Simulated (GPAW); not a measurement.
**Optical spectrum of AgI, level by level**

How far do the settings move the optical read-outs of AgI? The cell comes from an older database entry, whose edges can differ from later determinations, mostly by under a per cent.

Calculated with GPAW 26.7.0; DFT, PBE, plane-wave PAW (GPAW data sets), scalar-relativistic, RPA, optical limit.

Report form: the programs' logs are mostly left out.

The database entry behind the starting cell differs from later determinations by our own check (about 0.3 % short), so it need not match the best structure at ambient conditions.

## (1) Set-up

Symmetry: F-43m, No. 216, cubic system. The conventional cell has a = 6.473 Å, b = 6.473 Å, c = 6.473 Å, α = 90.00°, β = 90.00°, γ = 90.00°. I has 4 Ag at 2.80 Å nearest. Nearest to Ag lie 4 I at 2.80 Å. Farther neighbours and most contacts between anions are not listed.

## (2) Ground state

First the ground state: is it a metal or has it a gap?

This step: DFT, PBE, plane-wave PAW (GPAW data sets), scalar-relativistic, ground state (GPAW 26.7.0).

gs.py reads:

```python
from ase import Atoms
from ase.dft.bandgap import bandgap
from gpaw import GPAW, PW, FermiDirac

atoms = Atoms(['I', 'Ag'],
              cell=[[0.000000000000, 3.236500000000, 3.236500000000],
                    [3.236500000000, 0.000000000000, 3.236500000000],
                    [3.236500000000, 3.236500000000, 0.000000000000]],
              scaled_positions=[[0.750000000000, 0.750000000000, 0.750000000000],
                                [0.000000000000, 0.000000000000, 0.000000000000]],
              pbc=[True, True, True])
atoms.calc = GPAW(mode=PW(500), xc='PBE', kpts={'size': (6, 6, 6), 'gamma': True},
                  occupations=FermiDirac(0.05), maxiter=150, txt='gs.txt')
print('energy (eV)', atoms.get_potential_energy())
print('Fermi level (eV)', atoms.calc.get_fermi_level())
print('valence electrons', atoms.calc.get_number_of_electrons())
print('gap (eV)', bandgap(atoms.calc, output=None)[0])
print('direct gap (eV)', bandgap(atoms.calc, direct=True, output=None)[0])
atoms.calc.write('gs.gpw')
```

On the command line:

```bash
$ OMP_NUM_THREADS=1 python gs.py
```

Wall time 6.3 s (1 thread of Intel Xeon Platinum 8488C (Sapphire Rapids), shared host); peak memory 0.15 GiB.

Read-outs, printed or worked out from the files:

* energy: -4.848 eV
* Fermi energy: 3.856 eV
* gap on the k-mesh: 1.337 eV
* direct gap on the mesh: 1.337 eV
* electrons: 24

There is a gap, 1.34 eV on this mesh (points off the mesh can give less), so no carriers' term is needed.

## (3) Bands for the response

The response needs many more empty bands than the density does.

This step: DFT, PBE, plane-wave PAW (GPAW data sets), scalar-relativistic, bands at fixed density (GPAW 26.7.0).

nscf.py reads:

```python
from ase.dft.bandgap import bandgap
from gpaw import GPAW, FermiDirac

calc = GPAW('gs.gpw').fixed_density(kpts={'size': (9, 9, 9), 'gamma': True}, nbands=52, convergence={'bands': 46},
                                    occupations=FermiDirac(0.001), txt='nscf.txt')
print('gap (eV)', bandgap(calc, output=None)[0])
print('direct gap (eV)', bandgap(calc, direct=True, output=None)[0])
print('top band over the Fermi level (eV)', min(calc.get_eigenvalues(kpt=k)[45] for k in range(len(calc.get_ibz_k_points()))) - calc.get_fermi_level())
calc.write('full.gpw', mode='all')
```

On the command line:

```bash
$ OMP_NUM_THREADS=1 python nscf.py
```

It took 43 s on 1 thread; peak memory 0.22 GiB.

## (4) Dielectric function, RPA

Local fields let the induced charge screen the field inside the cell, which as a rule lowers ε, most along directions where the density is uneven.

This step: DFT, PBE, plane-wave PAW (GPAW data sets), scalar-relativistic, RPA, optical limit (GPAW 26.7.0).

df.py reads:

```python
from gpaw.response.df import DielectricFunction

df = DielectricFunction('full.gpw', frequencies={'type': 'nonlinear', 'domega0': 0.03, 'omega2': 8},
                        ecut=30,
                        eta=0.1,
                        nbands=46,
                        txt='df.txt')
for direction in ['x']:
    df.get_dielectric_function(xc='RPA', direction=direction, filename=f'df_{direction}.csv')
```

On the command line:

```bash
$ OMP_NUM_THREADS=1 python df.py
```

The job ended after 8.4 s (1 thread; peak memory 0.25 GiB).

This step gave:

| Item | Value |
| --- | --- |
| electronic dielectric constant ε∞, mean over x, y and z (by symmetry where fewer were run) | 5.066 |
| main peak of Im epsilon, first axis | 5.517 eV |
| centre of weight of the strongest loss peak in the window | 16.40 eV |

The Im ε, E ∥ x has structure finer than the step of the table below, so its rows give means over 1 eV, whole bins alone (the curve runs from 0 to 29.9 eV). Peaks (eV: height): 1.9: 2.33, 3.3: 3.77, 3.8: 4.83, 4.7: 4.11, 5.5: 7.13, 6.9: 5.75, 7.8: 4.80.

Values under the direct gap are tails of Lorentzian lines. The Im ε, E ∥ x by photon energy; means over each step:

| photon energy (eV) | Im ε, E ∥ x |
| --- | --- |
| 1 | 0.302 |
| 2 | 1.12 |
| 3 | 2.32 |
| 4 | 3.32 |
| 5 | 4.12 |
| 6 | 4.74 |
| 7 | 4.98 |
| 8 | 3.93 |
| 9 | 2.14 |
| 10 | 1.95 |
| 11 | 1.48 |
| 12 | 0.976 |
| 13 | 0.774 |
| 14 | 0.721 |
| 15 | 0.880 |
| 16 | 0.683 |
| 17 | 0.668 |
| 18 | 0.532 |
| 19 | 0.456 |
| 20 | 0.445 |
| 21 | 0.402 |
| 22 | 0.394 |
| 23 | 0.356 |
| 24 | 0.296 |
| 25 | 0.282 |
| 26 | 0.281 |
| 27 | 0.262 |
| 28 | 0.265 |
| 29 | 0.256 |

## (5) Local-field cutoff, 20 eV

Local fields come from the short-wavelength part of the response; the cutoff sets how many plane waves describe it.

Changes to df.py since step 4:

```diff
@@ -3,3 +3,3 @@
 df = DielectricFunction('full.gpw', frequencies={'type': 'nonlinear', 'domega0': 0.03, 'omega2': 8},
-                        ecut=30,
+                        ecut=20,
                         eta=0.1,
```

On the command line:

```bash
$ OMP_NUM_THREADS=1 python df.py
```

Run time: 8.1 s. Hardware: 1 thread; peak memory 0.24 GiB.

Read-outs, printed or worked out from the files:

| Item | Value |
| --- | --- |
| electronic dielectric constant ε∞, mean over x, y and z (by symmetry where fewer were run) | 5.073 |
| main peak of Im epsilon, first axis | 5.511 eV |
| centre of weight of the strongest loss peak in the window | 16.68 eV |

The local-field cutoff is low, so local fields may not be converged.

The Im ε has structure finer than the step of the table below, so its rows give means over 1 eV, whole bins alone (the curve runs from 0 to 29.9 eV). Peaks (eV: height): base run 1.9: 2.33, 3.3: 3.77, 3.8: 4.83, 4.7: 4.11, 5.5: 7.13, 6.9: 5.75, 7.8: 4.80; local-field cutoff, 20 eV 1.9: 2.35, 3.3: 3.82, 3.8: 4.92, 4.7: 4.09, 5.5: 6.96, 6.9: 5.80, 7.8: 4.83.

The runs together. Table of Im ε by photon energy; means over each step:

| photon energy (eV) | base run | local-field cutoff, 20 eV |
| --- | --- | --- |
| 1 | 0.302 | 0.305 |
| 2 | 1.12 | 1.13 |
| 3 | 2.32 | 2.36 |
| 4 | 3.32 | 3.33 |
| 5 | 4.12 | 4.05 |
| 6 | 4.74 | 4.57 |
| 7 | 4.98 | 5.02 |
| 8 | 3.93 | 3.95 |
| 9 | 2.14 | 2.14 |
| 10 | 1.95 | 1.97 |
| 11 | 1.48 | 1.48 |
| 12 | 0.976 | 0.992 |
| 13 | 0.774 | 0.786 |
| 14 | 0.721 | 0.740 |
| 15 | 0.880 | 0.906 |
| 16 | 0.683 | 0.698 |
| 17 | 0.668 | 0.686 |
| 18 | 0.532 | 0.554 |
| 19 | 0.456 | 0.475 |
| 20 | 0.445 | 0.476 |
| 21 | 0.402 | 0.427 |
| 22 | 0.394 | 0.419 |
| 23 | 0.356 | 0.371 |
| 24 | 0.296 | 0.316 |
| 25 | 0.282 | 0.303 |
| 26 | 0.281 | 0.298 |
| 27 | 0.262 | 0.274 |
| 28 | 0.265 | 0.269 |
| 29 | 0.256 | 0.256 |

ε∞ stays at 5.07, the main peak hardly moves (5.517 to 5.511 eV) and the centre of weight of the strongest loss peak goes from 16.4 to 16.7 eV, at about the same cost with the bands' step included (this step alone took 8.1 s, against 8.4 s).

## (6) Fewer bands

The geometry of step 4 again, with the band count changed.

How many empty bands does the window need?

df.py reads:

```python
from gpaw.response.df import DielectricFunction

df = DielectricFunction('full.gpw', frequencies={'type': 'nonlinear', 'domega0': 0.03, 'omega2': 8},
                        ecut=30,
                        eta=0.1,
                        nbands=23,
                        txt='df.txt')
for direction in ['x']:
    df.get_dielectric_function(xc='RPA', direction=direction, filename=f'df_{direction}.csv')
```

On the command line:

```bash
$ OMP_NUM_THREADS=1 python df.py
```

It took 5.2 s on 1 thread; peak memory 0.24 GiB.

Numbers from this step:

* electronic dielectric constant ε∞, mean over x, y and z (by symmetry where fewer were run): 4.995
* main peak of Im epsilon, first axis: 5.519 eV

The runs together. Table of Im ε by photon energy; read off at these points:

| photon energy (eV) | base run | fewer bands |
| --- | --- | --- |
| 0.0 | 0 | 0 |
| 1.0 | 0.136 | 0.136 |
| 2.0 | 2.02 | 2.02 |
| 3.0 | 1.76 | 1.75 |
| 3.8 | 4.77 | 4.73 |
| 4.0 | 4.28 | 4.24 |
| 4.7 | 4.11 | 4.06 |
| 5.0 | 3.36 | 3.31 |
| 5.5 | 7.05 | 6.90 |
| 6.0 | 4.68 | 4.60 |
| 7.0 | 5.52 | 5.45 |
| 7.8 | 4.68 | 4.61 |
| 8.0 | 4.63 | 4.65 |
| 9.0 | 1.86 | 1.91 |
| 10.0 | 1.78 | 1.84 |
| 11.0 | 1.37 | 1.44 |
| 12.0 | 1.11 | - |
| 13.0 | 0.757 | - |
| 14.0 | 0.728 | - |
| 15.0 | 0.931 | - |
| 16.0 | 0.655 | - |
| 17.0 | 0.731 | - |
| 18.0 | 0.557 | - |
| 19.0 | 0.431 | - |
| 20.0 | 0.425 | - |
| 21.0 | 0.394 | - |
| 22.0 | 0.383 | - |
| 23.0 | 0.327 | - |
| 24.0 | 0.285 | - |
| 25.0 | 0.275 | - |
| 26.0 | 0.263 | - |
| 27.0 | 0.253 | - |
| 28.0 | 0.287 | - |
| 29.0 | 0.274 | - |

ε∞ goes from 5.07 to 5.00 and the main peak stays at 5.52 eV, at about the same cost with the bands' step included (this step alone took 5.2 s, against 8.4 s).

## (7) Scissors of 2 eV

A scissors shift moves all empty bands up rigidly, as a cheap stand-in for the quasiparticle correction.

Changes to df.py since step 6:

```diff
@@ -5,3 +5,4 @@
                         eta=0.1,
-                        nbands=23,
+                        nbands=46,
+                        eshift=2,
                         txt='df.txt')
```

On the command line:

```bash
$ OMP_NUM_THREADS=1 python df.py
```

It took 8.2 s on 1 thread; peak memory 0.25 GiB.

This step gave:

```
electronic dielectric constant ε∞, mean over x, y and z (by symmetry where fewer were run) : 3.920
main peak of Im epsilon, first axis                                                        : 7.516 eV
centre of weight of the strongest loss peak in the window                                  : 18.98 eV
```

The Im ε has structure finer than the step of the table below, so its rows give means over 1 eV, whole bins alone (the curve runs from 0 to 29.9 eV). Peaks (eV: height): base run 1.9: 2.33, 3.3: 3.77, 3.8: 4.83, 4.7: 4.11, 5.5: 7.13, 6.9: 5.75, 7.8: 4.80; scissors of 2 eV 3.9: 2.22, 5.3: 3.77, 5.8: 4.86, 6.7: 4.18, 7.5: 7.05, 9.0: 5.78, 9.9: 4.83.

The runs together. Table of Im ε by photon energy; means over each step:

| photon energy (eV) | base run | scissors of 2 eV |
| --- | --- | --- |
| 1 | 0.302 | 0.0135 |
| 2 | 1.12 | 0.0365 |
| 3 | 2.32 | 0.321 |
| 4 | 3.32 | 1.13 |
| 5 | 4.12 | 2.32 |
| 6 | 4.74 | 3.33 |
| 7 | 4.98 | 4.14 |
| 8 | 3.93 | 4.78 |
| 9 | 2.14 | 5.01 |
| 10 | 1.95 | 3.99 |
| 11 | 1.48 | 2.18 |
| 12 | 0.976 | 1.98 |
| 13 | 0.774 | 1.51 |
| 14 | 0.721 | 1.00 |
| 15 | 0.880 | 0.795 |
| 16 | 0.683 | 0.737 |
| 17 | 0.668 | 0.899 |
| 18 | 0.532 | 0.699 |
| 19 | 0.456 | 0.688 |
| 20 | 0.445 | 0.549 |
| 21 | 0.402 | 0.470 |
| 22 | 0.394 | 0.461 |
| 23 | 0.356 | 0.415 |
| 24 | 0.296 | 0.408 |
| 25 | 0.282 | 0.370 |
| 26 | 0.281 | 0.308 |
| 27 | 0.262 | 0.294 |
| 28 | 0.265 | 0.293 |
| 29 | 0.256 | 0.273 |

ε∞ goes from 5.07 to 3.92, the main peak goes from 5.52 to 7.52 eV and the centre of weight of the strongest loss peak goes from 16.4 to 19.0 eV, at about the same cost with the bands' step included (this step alone took 8.2 s, against 8.4 s).

## (8) Long-range kernel, α = 0.35 with scissors of 1 eV

The long-range kernel −α/q² adds an attraction of electron and hole with one typed parameter; it suits continuum excitons, not bound series.

This step: DFT, PBE, plane-wave PAW (GPAW data sets), scalar-relativistic, linear-response TDDFT with the long-range kernel, α = 0.35, optical limit (GPAW 26.7.0).

df.py reads:

```python
from gpaw.response.df import DielectricFunction

df = DielectricFunction('full.gpw', frequencies={'type': 'nonlinear', 'domega0': 0.03, 'omega2': 8},
                        ecut=30,
                        eta=0.1,
                        nbands=46,
                        eshift=1,
                        txt='df.txt')
for direction in ['x']:
    df.get_dielectric_function(xc='LR0.35', direction=direction, filename=f'df_{direction}.csv')
```

On the command line:

```bash
$ OMP_NUM_THREADS=1 python df.py
```

Elapsed: 8.3 s, on 1 thread; peak memory 0.25 GiB.

This step gave:

- electronic dielectric constant ε∞, mean over x, y and z (by symmetry where fewer were run): 4.733
- main peak of Im epsilon, first axis: 6.467 eV
- centre of weight of the strongest loss peak in the window: 17.50 eV

The Im ε has structure finer than the step of the table below, so its rows give means over 1 eV, whole bins alone (the curve runs from 0 to 29.9 eV). Peaks (eV: height): base run 1.9: 2.33, 3.3: 3.77, 3.8: 4.83, 4.7: 4.11, 5.5: 7.13, 6.9: 5.75, 7.8: 4.80; long-range kernel, α = 0.35 with scissors of 1 eV 2.9: 2.94, 4.3: 4.79, 4.8: 6.04, 5.7: 5.12, 6.4: 7.87, 7.7: 5.79.

The runs together. The Im ε by photon energy; means over each step:

| photon energy (eV) | base run | long-range kernel, α = 0.35 with scissors of 1 eV |
| --- | --- | --- |
| 1 | 0.302 | 0.0350 |
| 2 | 1.12 | 0.403 |
| 3 | 2.32 | 1.46 |
| 4 | 3.32 | 3.01 |
| 5 | 4.12 | 4.03 |
| 6 | 4.74 | 5.06 |
| 7 | 4.98 | 4.98 |
| 8 | 3.93 | 4.99 |
| 9 | 2.14 | 3.65 |
| 10 | 1.95 | 1.97 |
| 11 | 1.48 | 1.84 |
| 12 | 0.976 | 1.39 |
| 13 | 0.774 | 0.931 |
| 14 | 0.721 | 0.751 |
| 15 | 0.880 | 0.706 |
| 16 | 0.683 | 0.866 |
| 17 | 0.668 | 0.669 |
| 18 | 0.532 | 0.658 |
| 19 | 0.456 | 0.522 |
| 20 | 0.445 | 0.454 |
| 21 | 0.402 | 0.442 |
| 22 | 0.394 | 0.400 |
| 23 | 0.356 | 0.393 |
| 24 | 0.296 | 0.353 |
| 25 | 0.282 | 0.295 |
| 26 | 0.281 | 0.282 |
| 27 | 0.262 | 0.280 |
| 28 | 0.265 | 0.260 |
| 29 | 0.256 | 0.264 |

ε∞ goes from 5.07 to 4.73, the main peak goes from 5.52 to 6.47 eV and the centre of weight of the strongest loss peak goes from 16.4 to 17.5 eV, at about the same cost with the bands' step included (this step alone took 8.3 s, against 8.4 s). Kernel and scissors change together here, so their effects are mixed.

## (9) The ladder

Times include the step that made the bands; memory is that of the last step alone.

Times are for 1 thread of Intel Xeon Platinum 8488C (Sapphire Rapids), shared host. The runs compared:

| no. | run | electronic dielectric constant ε∞, mean over x, y and z (by symmetry where fewer were run) | main peak of Im epsilon, first axis (eV) | time | memory (GiB) |
| --- | --- | --- | --- | --- | --- |
| 1 | dielectric function, RPA | 5.066 | 5.517 | 52 s | 0.25 |
| 2 | local-field cutoff, 20 eV | 5.073 | 5.511 | 51 s | 0.24 |
| 3 | fewer bands | 4.995 | 5.519 | 48 s | 0.24 |
| 4 | scissors of 2 eV | 3.920 | 7.516 | 52 s | 0.25 |
| 5 | long-range kernel, α = 0.35 with scissors of 1 eV | 4.733 | 6.467 | 52 s | 0.25 |

## (10) Summary of results

```yaml
electronic_dielectric_constant_eps_infinity_mean_over_x_y_and_z_by_symmetry_where_fewer_were_run_rpa: 5.07
main_peak_of_im_epsilon_first_axis: 5.52 eV
centre_of_weight_of_the_strongest_loss_peak_in_the_window_first_axis: 16.4 eV
```

**Reading.** ε∞ moves most in “scissors of 2 eV” (-23 %), “long-range kernel, α = 0.35 with scissors of 1 eV” (-7 %) and “fewer bands” (-1 %). It changes by under 1 % in “local-field cutoff, 20 eV”. On the mesh the gap is 1.34 eV and the least direct gap 1.34 eV. Across the runs of step 9 the electronic dielectric constant ε∞, mean over x, y and z (by symmetry where fewer were run) runs from 3.92 (scissors of 2 eV) to 5.07 (local-field cutoff, 20 eV). In the base spectrum excitons and phonon-assisted transitions are missing; PBE gaps are as a rule too small, which pulls the onset down and ε∞ up. Long-range and bootstrap kernels model the attraction of electron and hole only roughly. Spin-orbit coupling is left out although heavy atoms are present. The sum runs over mesh points, so small or evenly spaced maxima can still be ripples of the mesh. In this version of GPAW the matrix elements of the optical limit are incomplete, which can lower ε − 1 by up to a tenth where first-row anions or d states rule, and shift it by more in d metals. Besides steps told in other documents, this task had 2 runs with a known fault of program or setting; those not told in a step above aren't shown.

[Machine, clock and banner lines and Python warnings are left out of the logs.]

[Logs are printed without paths, hosts, clocks, repeated set-up lines and the standing remarks that a program may print on its own settings, such as how far it seeks lower states.]

[Hosts, paths, dates, database ids (printed as entryN), source tags and the programs' standing remarks are cut or masked in the printed files.]
